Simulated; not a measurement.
# ScOF (P2_1/c): the host for defect calculations, part 3 of 3

Before any defect goes in: ScOF (P2_1/c) at rest, and how it screens a charge.

Plane-wave PAW DFT, LDA; relaxation of the host's cell and atoms; PAW set soft_1 (the session's first sound run).

So far. Step 3 (Dielectric tensors of the host): The principal values of the electronic dielectric tensor are 3.34, 3.98 and 4.07. The principal values of the static dielectric tensor are 8.42, 12.91 and 13.84.

## 6. Defect free supercell relaxed from its symmetric sites

This cell, the one that will hold the defects, is built from the relaxed host. Its coarser k-points can move the atoms a little, so it is relaxed from the symmetric sites, as the reference for the test of stability.

This step: plane-wave PAW DFT, LDA; relaxation of the defect-free supercell from its symmetric sites; PAW set soft_1.

Contents of pristine.symmetric/input.yaml:

```yaml
crystal:
  lattice:
    - [-0.8941653333, 5.0664242265, 5.0783432806]
    - [4.1972390309, 0.0, 5.0670198018]
    - [5.0914043642, 5.0664242265, -0.0113234788]
  atoms:
    - { symbol: Sc, position: [0.0332559776, 0.2549432623, 0.4375693687] }
    - { symbol: Sc, position: [0.5332559776, 0.7549432623, 0.9375693687] }
    - { symbol: Sc, position: [0.4375693687, 0.7742313914, 0.5332559776] }
    - { symbol: Sc, position: [0.9375693687, 0.2742313914, 0.0332559776] }
    - { symbol: Sc, position: [0.4667440224, 0.2450567377, 0.0624306313] }
    - { symbol: Sc, position: [0.9667440224, 0.7450567377, 0.5624306313] }
    - { symbol: Sc, position: [0.0624306313, 0.7257686086, 0.9667440224] }
    - { symbol: Sc, position: [0.5624306313, 0.2257686086, 0.4667440224] }
    - { symbol: O, position: [0.1065085447, 0.9053972912, 0.6397634692] }
    - { symbol: O, position: [0.6065085447, 0.4053972912, 0.1397634692] }
    - { symbol: O, position: [0.1397634692, 0.3483306949, 0.1065085447] }
    - { symbol: O, position: [0.6397634692, 0.8483306949, 0.6065085447] }
    - { symbol: O, position: [0.3934914553, 0.5946027088, 0.8602365308] }
    - { symbol: O, position: [0.8934914553, 0.0946027088, 0.3602365308] }
    - { symbol: O, position: [0.3602365308, 0.1516693051, 0.3934914553] }
    - { symbol: O, position: [0.8602365308, 0.6516693051, 0.8934914553] }
    - { symbol: F, position: [0.0201319247, 0.6372642387, 0.3055962867] }
    - { symbol: F, position: [0.5201319247, 0.1372642387, 0.8055962867] }
    - { symbol: F, position: [0.3055962867, 0.5370075499, 0.5201319247] }
    - { symbol: F, position: [0.8055962867, 0.0370075499, 0.0201319247] }
    - { symbol: F, position: [0.4798680753, 0.8627357613, 0.1944037133] }
    - { symbol: F, position: [0.9798680753, 0.3627357613, 0.6944037133] }
    - { symbol: F, position: [0.1944037133, 0.9629924501, 0.9798680753] }
    - { symbol: F, position: [0.6944037133, 0.4629924501, 0.4798680753] }
basis:
  ecutwfc: 420
  xc_grid: 2
hamiltonian:
  xc: lda
  pseudopotentials: { kind: paw, paw: { folder: soft_1 }, xc_functional: pbe }
kpoints:
  mp_grid: { grid: [1, 1, 1], shift: [0.25, 0.25, 0.25] }
scf:
  occupations: { method: fermi_dirac, width: 0.01 }
  max_iter: 80
output:
  forces: true
relax:
  f_tol: 0.01
  max_steps: 60
  escape_saddle: false
checkpoint:
  write: "../pristine.symmetric.run"
  compress: false
  write_wavefunctions: false
  write_every: 100000
```

On the command line:

```
$ dft run input.yaml --threads 4 --pin off --max-ram 15073MiB --backend cpu --events-out ev --progress --plain --runs-dir out
```

Numbers of over 12 decimals in the logs are rounded to 6 here.

Log:

```text
[...]
Crystal: 24 atoms, lattice volume = 261.891 Å³
Basis set: ecut = 420 eV, 5067 PW (Γ), exchange–correlation on 100×90×100 points (8 copies of the dense FFT grid, shifted against one another)
Bands: 120, of which v1, the nominal top of the filled ones, is band 96 counted from 1 (95 counted from 0)
Symmetry: 4 space group operations
k-points: 1
[...]
SCF iter   1: F=—  HF=-27600.712346 eV  |F-HF|=—  |Δ(HF+E_count)|=         —  Δρ=3.44e-1  dr2=4.19e2  ethr=3.10e-3  ⟨swp⟩=6.0  Hψ=443  notcnv=0  defer=8
[...]
SCF iter  11: F=-27554.899084 eV  HF=-27554.899084 eV  |F-HF|=1.39e-7  |Δ(HF+E_count)|=   4.11e-7  Δρ=1.30e-5  dr2=4.61e-7  ethr=1.30e-9  ⟨swp⟩=4.0  Hψ=364  notcnv=0
SCF 1 converged in 11 iterations: F = -27554.899084 eV  dr2 = 4.61e-7
[...]
relax step   1: F+E_penalty+E_count = -27554.89908431 eV  Δ(F+E_penalty+E_count) = +0.000e0 eV  max|allowed force component| = 1.038e-1 eV/Å  Δτ_max = 0.0000 Å  (11 SCF iters, dr2 threshold 2.50e-6 eV, accepted)
[...]
relax step   2: F+E_penalty+E_count = -27554.90979279 eV  Δ(F+E_penalty+E_count) = -1.071e-2 eV  max|allowed force component| = 5.435e-2 eV/Å  Δτ_max = 0.0208 Å  (6 SCF iters, dr2 threshold 6.74e-7 eV, accepted)
relax step   3: F+E_penalty+E_count = -27554.92627894 eV  Δ(F+E_penalty+E_count) = -1.649e-2 eV  max|allowed force component| = 3.944e-2 eV/Å  Δτ_max = 0.0723 Å  (7 SCF iters, dr2 threshold 1.85e-7 eV, accepted)
relax step   4: F+E_penalty+E_count = -27554.92757516 eV  Δ(F+E_penalty+E_count) = -1.296e-3 eV  max|allowed force component| = 2.603e-2 eV/Å  Δτ_max = 0.0034 Å  (5 SCF iters, dr2 threshold 4.26e-7 eV, accepted)
relax step   5: F+E_penalty+E_count = -27554.92745704 eV  Δ(F+E_penalty+E_count) = +1.181e-4 eV  max|allowed force component| = 3.355e-2 eV/Å  Δτ_max = 0.0063 Å  (5 SCF iters, dr2 threshold 2.95e-7 eV, rejected (line search))
relax step   6: F+E_penalty+E_count = -27554.92757515 eV  Δ(F+E_penalty+E_count) = +1.299e-8 eV  max|allowed force component| = 2.605e-2 eV/Å  Δτ_max = 0.0000 Å  (6 SCF iters, accepted)
relax step   7: F+E_penalty+E_count = -27554.92745755 eV  Δ(F+E_penalty+E_count) = +1.176e-4 eV  max|allowed force component| = 3.357e-2 eV/Å  Δτ_max = 0.0064 Å  (5 SCF iters, dr2 threshold 2.96e-7 eV, rejected (line search))
SCF iter   1: F=—  HF=-27554.928320 eV  |F-HF|=—  |Δ(HF+E_count)|=         —  Δρ=6.05e-4  dr2=6.82e-4  ethr=3.08e-6  ⟨swp⟩=2.0  Hψ=214  notcnv=0  defer=18
[...]
SCF iter   6: F=-27554.928021 eV  HF=-27554.928021 eV  |F-HF|=1.46e-8  |Δ(HF+E_count)|=   1.75e-8  Δρ=3.86e-6  dr2=2.85e-8  ethr=5.21e-11  ⟨swp⟩=4.0  Hψ=345  notcnv=0
SCF 8 converged in 6 iterations: F = -27554.928021 eV  dr2 = 2.85e-8
relax step   8: F+E_penalty+E_count = -27554.92802146 eV  Δ(F+E_penalty+E_count) = -4.463e-4 eV  max|allowed force component| = 7.061e-3 eV/Å  Δτ_max = 0.0031 Å  (6 SCF iters, accepted)
SCF converged after 6 iterations
Free energy (F): -27554.928021 eV
[...]
Internal energy: -27554.928021 eV  (E = F + TS)
E sigma→0 (E₀):  -27554.928021 eV
Fermi energy:    9.754724 eV
[...]
--- Forces (eV/Å), atoms counted from 1 ---
  atom   1  Sc    -0.00455411     0.00229997     0.00330577
  atom   2  Sc    -0.00455411     0.00229997     0.00330577
  atom   3  Sc     0.00552228     0.00078767     0.00618430
  atom   4  Sc     0.00552228     0.00078767     0.00618430
  atom   5  Sc     0.00455411    -0.00229997    -0.00330577
  atom   6  Sc     0.00455411    -0.00229997    -0.00330577
  atom   7  Sc    -0.00552228    -0.00078767    -0.00618430
  atom   8  Sc    -0.00552228    -0.00078767    -0.00618430
  atom   9  O     -0.00189831     0.00706131    -0.00123558
  atom  10  O     -0.00189831     0.00706131    -0.00123558
  atom  11  O      0.00380591    -0.00601002     0.00080984
  atom  12  O      0.00380591    -0.00601002     0.00080984
  atom  13  O      0.00189831    -0.00706131     0.00123558
  atom  14  O      0.00189831    -0.00706131     0.00123558
  atom  15  O     -0.00380591     0.00601002    -0.00080984
  atom  16  O     -0.00380591     0.00601002    -0.00080984
  atom  17  F      0.00008987    -0.00265459     0.00333236
  atom  18  F      0.00008987    -0.00265459     0.00333236
  atom  19  F      0.00219337     0.00278136     0.00109185
  atom  20  F      0.00219337     0.00278136     0.00109185
  atom  21  F     -0.00008987     0.00265459    -0.00333236
  atom  22  F     -0.00008987     0.00265459    -0.00333236
  atom  23  F     -0.00219337    -0.00278136    -0.00109185
  atom  24  F     -0.00219337    -0.00278136    -0.00109185
  max |Σ_I F_I| component: 1.73e-18 eV/Å
--- Relaxed structure (8 steps of the walk, 6 accepted, 0 SCFs on fresh bases) ---
  F+E_penalty+E_count = -27554.92802146 eV   max|allowed force component| = 7.061e-3 eV/Å
  atoms:
    - { symbol: Sc, position: [0.032988, 0.254471, 0.437513] }
    - { symbol: Sc, position: [0.532988, 0.754471, 0.937513] }
    - { symbol: Sc, position: [0.436793, 0.775237, 0.532998] }
    - { symbol: Sc, position: [0.936793, 0.275237, 0.032998] }
    - { symbol: Sc, position: [0.467012, 0.245529, 0.062487] }
    - { symbol: Sc, position: [0.967012, 0.745529, 0.562487] }
    - { symbol: Sc, position: [0.063207, 0.724763, 0.967002] }
    - { symbol: Sc, position: [0.563207, 0.224763, 0.467002] }
    - { symbol: O, position: [0.105649, 0.906707, 0.639959] }
    - { symbol: O, position: [0.605649, 0.406707, 0.139959] }
    - { symbol: O, position: [0.138924, 0.349075, 0.106758] }
    - { symbol: O, position: [0.638924, 0.849075, 0.606758] }
    - { symbol: O, position: [0.394351, 0.593293, 0.860041] }
    - { symbol: O, position: [0.894351, 0.093293, 0.360041] }
    - { symbol: O, position: [0.361076, 0.150925, 0.393242] }
    - { symbol: O, position: [0.861076, 0.650925, 0.893242] }
    - { symbol: F, position: [0.034115, 0.634688, 0.303929] }
    - { symbol: F, position: [0.534115, 0.134688, 0.803929] }
    - { symbol: F, position: [0.303006, 0.527037, 0.534354] }
    - { symbol: F, position: [0.803006, 0.027037, 0.034354] }
    - { symbol: F, position: [0.465885, 0.865312, 0.196071] }
    - { symbol: F, position: [0.965885, 0.365312, 0.696071] }
    - { symbol: F, position: [0.196994, 0.972963, 0.965646] }
    - { symbol: F, position: [0.696994, 0.472963, 0.465646] }
```

It took 6.3 s on 4 threads of Intel Xeon Platinum 8175M at 2.50GHz (Skylake/Cascade Lake), shared host; peak memory 0.56 GiB; 20 s of CPU time.

The steps of the relaxation:

| step | energy less that of the first step (eV) | largest force component (eV/Å) |
| --- | --- | --- |
| 1 | 0.0000 | 0.1038 |
| 2 | -0.0107 | 0.0544 |
| 3 | -0.0272 | 0.0394 |
| 4 | -0.0285 | 0.0260 |
| 5 | -0.0284 | 0.0336 |
| 6 | -0.0285 | 0.0260 |
| 7 | -0.0284 | 0.0336 |
| 8 | -0.0289 | 0.0071 |

Relaxation steps 5, 7 were tried and not accepted.

Forces are held to the 4 operations that the run works with; a distortion that breaks them can't arise in this run.

The atoms that moved most (Å):

| atom | dx | dy | dz | length |
| --- | --- | --- | --- | --- |
| F23 | -0.033 | -0.059 | 0.064 | 0.093 |
| F19 | 0.033 | 0.059 | -0.064 | 0.093 |
| F24 | -0.033 | -0.059 | 0.064 | 0.093 |
| F20 | 0.033 | 0.059 | -0.064 | 0.093 |
| F22 | 0.032 | -0.062 | -0.058 | 0.091 |
| F17 | -0.032 | 0.062 | 0.058 | 0.091 |
| F18 | -0.032 | 0.062 | 0.058 | 0.091 |
| F21 | 0.032 | -0.062 | -0.058 | 0.091 |

Final coordinates:

```xyz
24
Lattice="-0.8942 5.0664 5.0783 4.1972 0.0000 5.0670 5.0914 5.0664 -0.0113" Properties=species:S:1:pos:R:3 pbc="T T T"
Sc    3.2661    2.3838    1.4520
Sc    7.4634    7.4502    6.5190
Sc    5.5770    4.9134    6.1403
Sc    0.4856    4.9134    6.1516
Sc    0.9311    2.6827    3.6150
Sc    5.1283    7.7491    8.6821
Sc    7.9089    5.2195    3.9824
Sc    2.8175    5.2195    3.9938
O     6.9695    3.7776    5.1236
O     1.8781    3.7776    5.1349
O     1.8845    1.2447    2.4731
O     6.0817    6.3112    7.5401
O     6.5164    6.3553    4.9991
O     1.4250    6.3553    5.0105
O     2.3128    3.8217    2.5940
O     6.5100    8.8881    7.6610
F     4.1809    1.7127    3.3858
F     4.1809    6.7791    3.3858
F     4.6618    4.2424    4.2032
F    -0.4296    4.2424    4.2145
F     4.2136    3.3537    6.7483
F     4.2136    8.4202    6.7483
F     8.8241    5.8904    5.9195
F     3.7327    5.8904    5.9308
```

The relaxation ends 1.2 meV an atom lower, with a largest force component of 0.0071 eV/Å.

## 7. Defect free supercell relaxed from displaced atoms

This step: plane-wave PAW DFT, LDA; relaxation of the defect-free supercell from random displacements, a test of the host's stability; PAW set soft_1.

pristine.rattled/input.yaml, as its differences from pristine.symmetric/input.yaml of step 6:

```diff
@@ -45,6 +45,6 @@
   f_tol: 0.01
-  max_steps: 60
-  escape_saddle: false
+  max_steps: 120
+  random_displacement: { amplitude: 0.08, seed: 2918 }
 checkpoint:
-  write: "../pristine.symmetric.run"
+  write: "../pristine.rattled.run"
   compress: false
```

Log:

```text
[...]
Crystal: 24 atoms, lattice volume = 261.891 Å³
Basis set: ecut = 420 eV, 5067 PW (Γ), exchange–correlation on 100×90×100 points (8 copies of the dense FFT grid, shifted against one another)
Bands: 120, of which v1, the nominal top of the filled ones, is band 96 counted from 1 (95 counted from 0)
Symmetry: 1 space group operations
k-points: 1
[...]
SCF iter   1: F=—  HF=-27602.129307 eV  |F-HF|=—  |Δ(HF+E_count)|=         —  Δρ=3.59e-1  dr2=4.61e2  ethr=3.10e-3  ⟨swp⟩=6.0  Hψ=445  notcnv=0  defer=6
[...]
SCF iter  12: F=-27554.067304 eV  HF=-27554.067305 eV  |F-HF|=5.72e-7  |Δ(HF+E_count)|=   1.97e-6  Δρ=1.93e-5  dr2=1.28e-6  ethr=1.30e-9  ⟨swp⟩=4.0  Hψ=364  notcnv=0
SCF 1 converged in 12 iterations: F = -27554.067304 eV  dr2 = 1.28e-6
[...]
relax step   1: F+E_penalty+E_count = -27554.06730406 eV  Δ(F+E_penalty+E_count) = +0.000e0 eV  max|allowed force component| = 1.584e0 eV/Å  Δτ_max = 0.0000 Å  (12 SCF iters, dr2 threshold 2.50e-6 eV, accepted)
[...]
relax step   2: F+E_penalty+E_count = -27554.61314902 eV  Δ(F+E_penalty+E_count) = -5.458e-1 eV  max|allowed force component| = 7.836e-1 eV/Å  Δτ_max = 0.0629 Å  (6 SCF iters, dr2 threshold 1.00e-4 eV, accepted)
relax step   3: F+E_penalty+E_count = -27554.91298720 eV  Δ(F+E_penalty+E_count) = -2.998e-1 eV  max|allowed force component| = 1.277e-1 eV/Å  Δτ_max = 0.1410 Å  (6 SCF iters, dr2 threshold 3.84e-5 eV, accepted)
relax step   4: F+E_penalty+E_count = -27554.92101899 eV  Δ(F+E_penalty+E_count) = -8.032e-3 eV  max|allowed force component| = 7.381e-2 eV/Å  Δτ_max = 0.0809 Å  (6 SCF iters, dr2 threshold 1.02e-6 eV, accepted)
relax step   5: F+E_penalty+E_count = -27554.92789202 eV  Δ(F+E_penalty+E_count) = -6.873e-3 eV  max|allowed force component| = 1.098e-2 eV/Å  Δτ_max = 0.0365 Å  (6 SCF iters, dr2 threshold 3.41e-7 eV, accepted)
relax step   6: F+E_penalty+E_count = -27554.92724047 eV  Δ(F+E_penalty+E_count) = +6.516e-4 eV  max|allowed force component| = 3.268e-2 eV/Å  Δτ_max = 0.0053 Å  (6 SCF iters, rejected (line search))
SCF iter   1: F=—  HF=-27554.928298 eV  |F-HF|=—  |Δ(HF+E_count)|=         —  Δρ=5.16e-4  dr2=6.00e-4  ethr=3.28e-6  ⟨swp⟩=2.0  Hψ=207  notcnv=0  defer=18
[...]
SCF iter   6: F=-27554.928021 eV  HF=-27554.928021 eV  |F-HF|=1.72e-8  |Δ(HF+E_count)|=   1.81e-8  Δρ=4.32e-6  dr2=3.57e-8  ethr=5.21e-11  ⟨swp⟩=4.0  Hψ=351  notcnv=0
SCF 7 converged in 6 iterations: F = -27554.928021 eV  dr2 = 3.57e-8
relax step   7: F+E_penalty+E_count = -27554.92802118 eV  Δ(F+E_penalty+E_count) = -1.292e-4 eV  max|allowed force component| = 5.945e-3 eV/Å  Δτ_max = 0.0026 Å  (6 SCF iters, accepted)
SCF converged after 6 iterations
Free energy (F): -27554.928021 eV
[...]
Internal energy: -27554.928021 eV  (E = F + TS)
E sigma→0 (E₀):  -27554.928021 eV
Fermi energy:    9.753730 eV
[...]
--- Forces (eV/Å), atoms counted from 1 ---
  atom   1  Sc     0.00110283     0.00222619    -0.00034062
  atom   2  Sc     0.00028183     0.00408377    -0.00002518
  atom   3  Sc    -0.00066270     0.00311726     0.00366182
  atom   4  Sc     0.00011999     0.00283848     0.00039975
  atom   5  Sc    -0.00126543    -0.00208636    -0.00079913
  atom   6  Sc    -0.00054494    -0.00594490    -0.00106869
  atom   7  Sc     0.00262730    -0.00177731    -0.00265103
  atom   8  Sc    -0.00135538    -0.00085640    -0.00238285
  atom   9  O      0.00118804     0.00046890    -0.00017919
  atom  10  O      0.00129251    -0.00186134    -0.00039849
  atom  11  O      0.00056559    -0.00342564     0.00183823
  atom  12  O      0.00064048    -0.00482802     0.00008845
  atom  13  O     -0.00184229     0.00001357    -0.00000046
  atom  14  O     -0.00101469     0.00121498     0.00076494
  atom  15  O     -0.00126814     0.00392292    -0.00045161
  atom  16  O     -0.00085631     0.00436141     0.00037908
  atom  17  F     -0.00208173    -0.00009704     0.00180142
  atom  18  F     -0.00075775    -0.00032476     0.00234979
  atom  19  F      0.00024216     0.00169582    -0.00183239
  atom  20  F     -0.00011925     0.00132025    -0.00192993
  atom  21  F      0.00175726    -0.00034069    -0.00159244
  atom  22  F      0.00173084     0.00018261    -0.00177323
  atom  23  F     -0.00052672    -0.00153637     0.00236015
  atom  24  F      0.00074393    -0.00236730     0.00178421
  max |Σ_I F_I| component: 2.59e-6 eV/Å
--- Relaxed structure (7 steps of the walk, 6 accepted, 0 SCFs on fresh bases) ---
  F+E_penalty+E_count = -27554.92802118 eV   max|allowed force component| = 5.945e-3 eV/Å
  atoms:
    - { symbol: Sc, position: [0.034614, 0.251561, 0.437248] }
    - { symbol: Sc, position: [0.534596, 0.751581, 0.937255] }
    - { symbol: Sc, position: [0.438386, 0.772374, 0.532769] }
    - { symbol: Sc, position: [0.938388, 0.272387, 0.032750] }
    - { symbol: Sc, position: [0.468588, 0.242664, 0.062288] }
    - { symbol: Sc, position: [0.968608, 0.742644, 0.562288] }
    - { symbol: Sc, position: [0.064813, 0.721834, 0.966763] }
    - { symbol: Sc, position: [0.564805, 0.221849, 0.466779] }
    - { symbol: O, position: [0.107315, 0.903752, 0.639720] }
    - { symbol: O, position: [0.607322, 0.403753, 0.139737] }
    - { symbol: O, position: [0.140476, 0.346220, 0.106569] }
    - { symbol: O, position: [0.640485, 0.846223, 0.606578] }
    - { symbol: O, position: [0.395878, 0.590469, 0.859825] }
    - { symbol: O, position: [0.895877, 0.090457, 0.359809] }
    - { symbol: O, position: [0.362711, 0.147995, 0.392975] }
    - { symbol: O, position: [0.862709, 0.647988, 0.892968] }
    - { symbol: F, position: [0.035439, 0.631940, 0.303723] }
    - { symbol: F, position: [0.535439, 0.131913, 0.803742] }
    - { symbol: F, position: [0.304646, 0.524298, 0.533976] }
    - { symbol: F, position: [0.804639, 0.024307, 0.033959] }
    - { symbol: F, position: [0.467768, 0.862251, 0.195841] }
    - { symbol: F, position: [0.967776, 0.362265, 0.695814] }
    - { symbol: F, position: [0.198541, 0.969900, 0.965599] }
    - { symbol: F, position: [0.698570, 0.469882, 0.465607] }
```

Run time: 8.5 s. Hardware: 4 threads; peak memory 0.53 GiB.

The steps of the relaxation:

| step | energy less that of the first step (eV) | largest force component (eV/Å) |
| --- | --- | --- |
| 1 | 0.0000 | 1.5838 |
| 2 | -0.5458 | 0.7836 |
| 3 | -0.8457 | 0.1277 |
| 4 | -0.8537 | 0.0738 |
| 5 | -0.8606 | 0.0110 |
| 6 | -0.8599 | 0.0327 |
| 7 | -0.8607 | 0.0059 |

Relaxation step 6 was tried and not accepted.

The atoms that moved most (Å, from the sites as typed, ahead of the random displacement, the mean shift of all atoms taken out):

| atom | dx | dy | dz | length |
| --- | --- | --- | --- | --- |
| F19 | 0.033 | 0.058 | -0.063 | 0.092 |
| F20 | 0.033 | 0.058 | -0.063 | 0.092 |
| F23 | -0.033 | -0.058 | 0.063 | 0.092 |
| F24 | -0.033 | -0.058 | 0.063 | 0.092 |
| F17 | -0.031 | 0.061 | 0.057 | 0.089 |
| F18 | -0.031 | 0.061 | 0.057 | 0.089 |
| F21 | 0.031 | -0.061 | -0.057 | 0.089 |
| F22 | 0.031 | -0.061 | -0.057 | 0.089 |

The relaxed structure:

```xyz
24
Lattice="-0.8942 5.0664 5.0783 4.1972 0.0000 5.0670 5.0914 5.0664 -0.0113" Properties=species:S:1:pos:R:3 pbc="T T T"
Sc    3.2511    2.3907    1.4455
Sc    7.4485    7.4570    6.5125
Sc    5.5624    4.9203    6.1339
Sc    0.4709    4.9202    6.1453
Sc    0.9167    2.6896    3.6085
Sc    5.1138    7.7562    8.6756
Sc    7.8939    5.2264    3.9757
Sc    2.8027    5.2264    3.9871
O     6.9544    3.7848    5.1171
O     1.8631    3.7849    5.1284
O     1.8701    1.2516    2.4665
O     6.0674    6.3181    7.5336
O     6.5021    6.3619    4.9926
O     1.4105    6.3618    5.0038
O     2.2976    3.8286    2.5874
O     6.4948    8.8950    7.6544
F     4.1671    1.7183    3.3786
F     4.1671    6.7849    3.3784
F     4.6469    4.2488    4.1977
F    -0.4446    4.2487    4.2090
F     4.1979    3.3621    6.7423
F     4.1978    8.4285    6.7424
F     8.8096    5.8980    5.9118
F     3.7182    5.8982    5.9232
```

The relaxation ends 36 meV an atom lower than the displaced start, with a largest force component of 0.0059 eV/Å.

## 8. Outcome

| Item | Value |
| --- | --- |
| primitive cell vectors, lengths | 5.091, 5.066, 5.156 Å |
| electronic dielectric constant | principal values (3.34, 3.98, 4.07) |
| static dielectric constant | principal values (8.42, 12.91, 13.84) |
| gap on the k-mesh of the response run (PBEsol) | 4.68 eV |
| supercell relaxed in its symmetry less the displaced and relaxed one | 0.000 eV |
| energy an atom at one point at (¼, ¼, ¼) less that on the dense mesh | 0.007 eV |

**Reading.** Step 6: First to last step the energy falls by 0.029 eV; the largest move, 0.09 Å, is that of F23 and 3 other atoms alike. Step 7: The energy fell by 0.861 eV from the randomly displaced start; against the sites as typed, F19 ends farthest off, by 0.09 Å, once the mean shift is taken out. The displaced cell ends within 0.01 eV of the symmetric one relaxed in its symmetry, so no lower structure shows in this supercell. The k-mesh can miss the band edges, so this gap is an upper bound at this level. All at zero temperature.

[Logs are printed without paths, hosts, clocks, repeated set-up lines and the standing remarks that a program may print on its own settings, such as how far it seeks lower states.]

[Hosts, paths, dates, database ids (printed as entryN), source tags and the programs' standing remarks are cut or masked in the printed files.]

[Runs of the host that timed out are not shown.]

[For some hosts the program warned that the k-mesh of the response run may be too coarse for force constants and the static dielectric constant; such warnings are not always shown.]
